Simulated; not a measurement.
# Charge state −2 of B_N in Si3N4 (P6_3/m), part 2 of 2

Wanted: the geometry of B_N at charge −2 in Si3N4 (P6_3/m), and the states that it brings. We take a cell of 126 host atoms with 1 N taken out and 1 B put in.

Plane-wave PAW DFT, PBEsol; relaxation and single points of a defect supercell at fixed charge in a uniform background.

So far. Step 2 (Geometry, PBEsol): Among the atoms that came to bonding distance: Si44–B83 2.04 Å (from 3.09).

## (3) Single point

Level of this step: plane-wave PAW DFT, PBEsol; single point of a charged defect supercell on the structure relaxed with PBEsol; PAW set soft_1.

The relaxed structure is kept and the sampling changed to a 2×2×2 shifted mesh. This run also reports how far each state near the gap is spread.

The sampling is now a 2×2×2 shifted mesh.

Input file qm2.point/input.yaml:

```yaml
crystal:
  checkpoint: "../qm2.relax.run"
  host: checkpoint
total_charge: -2
basis:
  ecutwfc: 420
  xc_grid: 2
hamiltonian:
  xc: pbesol
  pseudopotentials: { kind: paw, paw: { folder: soft_1 }, xc_functional: pbe }
kpoints:
  mp_grid: { grid: [2, 2, 2], shift: [0.5, 0.5, 0.5] }
scf:
  occupations: { method: fermi_dirac, width: 0.01 }
  max_iter: 80
output:
  forces: true
  eigenvalues: true
  charged_corrections:
    epsilon: [4.29, 4.29, 4.37]
    static_epsilon: [8.29, 8.29, 8.25]
    defect_position: [0.576408, 0.453208, 0.583333]
  eigenstates: { localisation: true }
  populations: true
  band_densities: [{ bands: [v1, v1] }, { bands: [c1, c1] }]
  write_density: true
  write_potential: true
  volumetric_format: npy
  elf: true
checkpoint:
  read: "../qm2.relax.run"
  write: "../qm2.point.run"
  compress: false
  write_wavefunctions: false
  write_every: 100000
```

The run is started by

```bash
> dft run input.yaml --threads 4 --pin off --max-ram 15073MiB --backend cpu --events-out ev --progress --plain --runs-dir out
```

Numbers of over 12 decimals in the logs are rounded to 6 here.

Log:

```text
[...]
crystal.checkpoint: the structure is that of <dir>, a `relax` run, at its step 13: its result, under pbesol at a charge of -2 e; 126 atoms read, 0 with a starting moment; crystal.structure_sha256 for this input is
[...]
Crystal: 126 atoms, lattice volume = 1318.628 Å³
Basis set: ecut = 420 eV, 25805 PW (Γ), exchange–correlation on 180×180×120 points (8 copies of the dense FFT grid, shifted against one another)
Bands: 414, of which v1, the nominal top of the filled ones, is band 288 counted from 1 (287 counted from 0)
Symmetry: 1 space group operations
[...]
k-points: 4 of 8 (time reversal used)
[...]
iter 1 solved again at ethr=3.79e-8 eV; its pass at ethr=3.10e-3 eV (dr2=2.18e-4 eV) is discarded
[...]
SCF iter   4: F=-60713.503870 eV  HF=-60713.503870 eV  |F-HF|=2.14e-8  |Δ(HF+E_count)|=   2.95e-8  Δρ=1.27e-6  dr2=3.14e-8  ethr=1.74e-11  ⟨swp⟩=14.2  Hψ=11450  notcnv=0
SCF 1 converged in 4 iterations: F = -60713.503870 eV  dr2 = 3.14e-8
[...]
SCF converged after 4 iterations
Free energy (F): -60713.503870 eV
[...]
Internal energy: -60713.503870 eV  (E = F + TS)
E sigma→0 (E₀):  -60713.503870 eV
Fermi energy:    10.807230 eV
[...]
--- Forces (eV/Å), atoms counted from 1 ---
  atom   1  Si     0.00070703    -0.00201768     0.00005836
  atom   2  Si     0.00150082    -0.00042070     0.00203491
  [... 41 atoms left out ...]
  atom  44  Si    -0.00095895    -0.00168287    -0.00139829
  [... 11 atoms left out ...]
  atom  56  Si     0.00059118    -0.00282858     0.00046357
  [... 2 atoms left out ...]
  atom  59  Si    -0.00186245     0.00243263    -0.00051854
  [... 2 atoms left out ...]
  atom  62  N      0.00146454    -0.00069424    -0.00074766
  [... 11 atoms left out ...]
  atom  74  N     -0.00262623     0.00124057     0.00186508
  [... 6 atoms left out ...]
  atom  81  N      0.00097756    -0.00085267     0.00079316
  [... 1 atom left out ...]
  atom  83  B      0.00285339    -0.00116006     0.00126748
  [... 17 atoms left out ...]
  atom 101  Si    -0.00007588     0.00206294    -0.00042217
  [... 14 atoms left out ...]
  atom 116  N     -0.00289279     0.00139223    -0.00129909
  [... 6 atoms left out ...]
  atom 123  N      0.00006678     0.00108244     0.00062935
  [... 3 atoms left out ...]
  max |Σ_I F_I| component: 2.58e-5 eV/Å
[...]
F Makov-Payne    = n/a  (the rows are of the electrons' constant alone; dft place-levels tells what screens the charge)
[...]
--- Band table (eV) ---
[...]
[... further k-points left out ...]
--- Löwdin populations: 126 sites ---
  site symbol       q [e]
     0     Si      2.6535
     1     Si      2.6545
  [... 41 atoms left out ...]
    43     Si      2.7716
  [... 11 atoms left out ...]
    55     Si      2.7942
  [... 2 atoms left out ...]
    58     Si      2.8026
  [... 2 atoms left out ...]
    61      N      5.8909
  [... 11 atoms left out ...]
    73      N      5.9051
  [... 6 atoms left out ...]
    80      N      5.8991
  [... 1 atom left out ...]
    82      B      4.2681
  [... 17 atoms left out ...]
   100     Si      2.8026
  [... 14 atoms left out ...]
   115      N      5.9051
  [... 6 atoms left out ...]
   122      N      5.8991
  [... 3 atoms left out ...]
  spilling = 0.014188 (of n_electrons = 576.000000)
--- Band densities, each state counted as filled ---
  window                                       electrons  max residual (eV)  cut levels
  bands: [v1, v1]                               2.000000             2.6e-9           0
  bands: [c1, c1]                               2.000000             2.1e-4           0
```

The job ended after 3.9 min (4 threads of Arm Neoverse V1, shared host; peak memory 8.9 GiB).

Under PBEsol at a 2×2×2 shifted mesh the largest force component on this structure is 0.00 eV/Å.

States next to the filling edge at the first k-point, on the run's own zero (eigenstates.tsv). The participation number counts the atoms that a state is spread over, of 126; bands count from 0.

```
spin  band  energy (eV)  occupation  participation  largest share on  share
both   282        7.718        2.00           37.0               N64   0.09
both   283        7.836        2.00           24.9               N62   0.13
both   284        8.040        2.00           14.7               N67   0.17
both   285        8.138        2.00            9.6               N67   0.30
both   286        8.351        2.00           11.4               B83   0.22
both   287        9.031        2.00            6.9               B83   0.34
both   288       12.587        0.00           96.7              Si15   0.02
both   289       12.625        0.00          104.5              Si90   0.02
both   290       12.695        0.00           93.5              Si53   0.02
both   291       12.822        0.00           87.6              Si89   0.03
both   292       12.855        0.00           89.8              Si99   0.02
```

Under PBEsol at the first k-point of a 2×2×2 shifted mesh, the highest filled state is spread over 7 of 126 atoms, and the lowest empty one, 3.56 eV above it, is spread over 97 of 126 atoms.

Löwdin populations of the atoms near the centre, and their excess over far atoms of the same element, which can also hold differences between inequivalent host sites (the log counts sites from 0):

```
 atom  distance from the centre (Å)  electrons  excess
  B83                          0.38      4.268       -
Si101                          1.76      2.803   0.147
 Si59                          1.76      2.803   0.147
 Si56                          1.86      2.794   0.139
 Si44                          2.41      2.772   0.116
 N123                          2.83      5.899  -0.013
  N81                          2.84      5.899  -0.013
  N62                          2.88      5.891  -0.021
```

Smooth density of the highest filled band in the ab plane at fractional z = 0.583, through the centre, with atoms of Si and N and B within 0.45 Å of it.

Ten steps, logarithmic in the rise over the least value, from '0' (0.00 Å⁻³) to '9' (0.30 Å⁻³), each cell a mean:
```
0000000000000000000000000000000000000
0000000000000000000000000000000000000
0000000000000000000000000000000000000
0000000000000000000000000000000001110
0000000011000000000002210000000011100
0000000000000000002323200000001331000
0000000000000000012310000000000110000
0000000000000000000000000000000000000
0000000000000000000011100000000000000
0000000000000000002344431000000000000
0000000000000000146777641000000000000
0000001232100011589999622210000000000
0000001342000123799997654310000000000
0000002441001114776799864210000000000
0000012310012202236898643100000000000
0000001000134310257875421000000000000
0000000000122001245542100000000000000
0000000001221001101100000000000000000
0000000001100000000000000000000000000
0000000000000000000000000000000000000
0000000000000000000110000000000000000
0000000100000000000000000000000001000
0000000000000000000000000000000000000
0000000000000000000000000000000000000
```
Columns run along a (13.2 Å), rows up along b (13.2 Å). Atoms in or near the plane, at fractional coordinates: Si at (0.02, 0.81), Si at (0.40, 0.47), Si at (0.69, 0.14), Si at (0.19, 0.21), Si at (0.53, 0.88), Si at (0.86, 0.55), Si at (0.12, 0.64), Si at (0.45, 0.30), Si at (0.79, 0.98), N at (0.00, 0.67), N at (0.32, 0.32), N at (0.67, 0.00), N at (0.21, 0.45), N at (0.54, 0.12) and more.

Smooth density of the lowest empty band in the ab plane at fractional z = 0.583, through the centre, with atoms of Si and N and B within 0.45 Å of it.

Values in units of 1e-2 Å⁻³, 13 rows by 16 columns, each cell a mean:
```
0.0 0.0 0.4 0.8 0.3 0.2 0.3 0.1 0.1 0.1 0.2 0.1 0.1 0.2 0.0 0.0
0.4 0.1 0.3 0.2 0.1 0.3 0.2 0.1 0.3 0.4 0.1 0.1 0.1 0.0 0.1 0.1
0.2 0.1 0.0 0.1 0.3 0.0 0.0 0.2 0.3 0.1 0.1 0.3 0.5 0.2 0.4 0.2
0.1 0.1 0.1 0.1 0.1 0.0 0.0 0.1 0.6 0.3 0.1 0.2 0.2 0.1 0.0 0.1
0.1 0.1 0.1 0.1 0.0 0.0 0.0 0.3 1.5 1.2 0.1 0.1 0.1 0.0 0.0 0.0
0.1 0.1 0.0 0.0 0.0 0.0 0.1 1.0 1.4 0.4 0.1 0.1 0.0 0.0 0.1 0.0
0.1 0.3 0.1 0.3 0.1 0.5 0.2 0.3 0.1 0.0 0.0 0.0 0.1 0.1 0.0 0.0
0.2 0.2 0.1 0.1 0.1 0.2 0.1 0.2 0.1 0.1 0.1 0.1 0.0 0.1 0.1 0.0
0.0 0.0 0.0 0.0 0.1 0.8 0.1 0.1 0.6 0.3 0.1 0.0 0.0 0.1 0.1 0.0
0.2 0.1 0.0 0.1 0.2 0.1 0.0 0.2 0.3 0.1 0.1 0.1 0.0 0.1 0.1 0.1
0.1 0.1 0.2 0.3 0.1 0.0 0.1 0.1 0.1 0.1 0.2 0.1 0.1 0.1 0.1 0.1
0.0 0.1 0.1 0.3 0.1 0.1 0.4 0.2 0.3 0.1 0.1 0.2 0.1 0.0 0.1 0.1
0.0 0.0 0.2 0.3 0.2 0.1 0.2 0.1 0.0 0.0 0.1 0.1 0.1 0.1 0.1 0.0
```
Columns run along a (13.2 Å), rows up along b (13.2 Å). Atoms in or near the plane, at fractional coordinates: Si at (0.02, 0.81), Si at (0.40, 0.47), Si at (0.69, 0.14), Si at (0.19, 0.21), Si at (0.53, 0.88), Si at (0.86, 0.55), Si at (0.12, 0.64), Si at (0.45, 0.30), Si at (0.79, 0.98), N at (0.00, 0.67), N at (0.32, 0.32), N at (0.67, 0.00), N at (0.21, 0.45), N at (0.54, 0.12) and more.

Electrostatic potential energy in the ab plane at fractional z = 0.583, through the centre, with atoms of Si and N and B within 0.45 Å of it. With pseudopotentials it is smooth inside the atoms' cores, unlike the true potential.

Values in eV, 13 rows by 16 columns, each cell a mean:
```
 12  11  10  10  12  12  11  10  -4  -7 -15 -11 -18  -7  11  13
 -7  -4  10  12   8   8   9  -8 -17 -10  10   7   6  10   7   8
-16  -6  10 -12 -21  10  10  -1 -17 -12  12  12   9  -9 -28 -15
-17   3  -6  -9   7  13  13   9 -18  -1  12  12  11   3   4  -6
-20 -18 -18   5  13  14  13  11   9  11  13  13  12   9   3 -19
  5  -8   3  12  14  13   7   3  10  12  11  11   5 -14 -20   5
 12  10   8 -13   1   0 -15 -14  -6 -13  10  11  -1 -17 -11  10
 12  10   0 -16   8  -7 -12   2 -11   3  13  13  11 -16 -22  10
 13  13  13  11  -1 -28  -9 -16  -4  13  14  13  12   5   8  12
 10  10  -2 -15  -8  -3 -16 -12   7  13  12   9   9  10  12  12
  9   5 -20 -14   7  11   8   9   4  -1  -5 -18   0  11   2   0
 12   9  -4 -27   2  12  10   6 -26 -13 -20 -12   7   3 -28   0
 13  13   1  -6  10  13  12  11   9   8 -17 -15 -10 -15   6  13
```
Columns run along a (13.2 Å; values clipped at the 3rd and 97th percentile), rows up along b (13.2 Å). Atoms in or near the plane, at fractional coordinates: Si at (0.02, 0.81), Si at (0.40, 0.47), Si at (0.69, 0.14), Si at (0.19, 0.21), Si at (0.53, 0.88), Si at (0.86, 0.55), Si at (0.12, 0.64), Si at (0.45, 0.30), Si at (0.79, 0.98), N at (0.00, 0.67), N at (0.32, 0.32), N at (0.67, 0.00), N at (0.21, 0.45), N at (0.54, 0.12) and more.

From the caveats of place-levels on the PBEsol run of this state at a 2×2×2 shifted mesh, each cut to its opening words:

- charge −2: it parts from the run at its places by a charge that spreads by about 2.6 Å along one vector (2 Å or more is wide), by its potential at epsilon [4.29, 4.29, [...]
- charge −2: its displacements don't fall off away from the defect: farther atoms stand 0.019 Å off the host's places

## (4) What came out

```yaml
charge: −2
total_moment: none, the run has no spin polarisation
energy_gained_in_the_first_finished_relaxation_of_this_state_as_set_up: 5.91 eV, from the randomly displaced start
largest_displacement_from_the_ideal_sites: 0.68 Å
neighbours_of_b83: Si 1.84, Si 1.84, Si 1.85, Si 2.04, N 2.63, N 2.88, N 2.88 Å
move_of_b83_off_its_site: 0.38 Å
highest_filled_state_at_the_first_k_point: spread over 7 of 126 atoms
lowest_empty_state_at_the_first_k_point: 3.56 eV above it, spread over 97 of 126 atoms
```

At charge −2 the cell relaxes by 5.91 eV from its start (a figure that depends in part on that start) in its first finished relaxation; after the last one (PBEsol) atoms stand up to 0.68 Å from the ideal sites; at the first k-point the highest filled state is spread over 7 of 126 atoms and the lowest empty one lies 3.56 eV above it. place-levels (PBEsol) holds charge −2 at 0 μB, and puts (−1/−2) at 2.56 eV above the valence top, with a gap of 4.19 eV. The energy fell by 5.908 eV from the randomly displaced start; against the sites as typed, Si44 ends farthest off, by 0.68 Å, once the mean shift is taken out. Against a neutral run at the same places, place-levels reads the difference in charge as wide (2.56 Å where it is widest against the cell, wide from 1.98 Å); the carrier so read can be that of either run. What this leaves open: the images are only 8.7 Å apart; PBEsol makes the gap too small and tends to spread out bound carriers.

[Logs are printed without paths, hosts, clocks, repeated set-up lines and the standing remarks that a program may print on its own settings, such as how far it seeks lower states.]

[Hosts, paths, dates, database ids (printed as entryN), source tags and the programs' standing remarks are cut or masked in the printed files.]

[A defect's name tells the site on which it was built; relaxed atoms can leave that site.]

[For some hosts the program warned that the k-mesh of the response run may be too coarse for force constants and the static dielectric constant; such warnings are not shown here.]
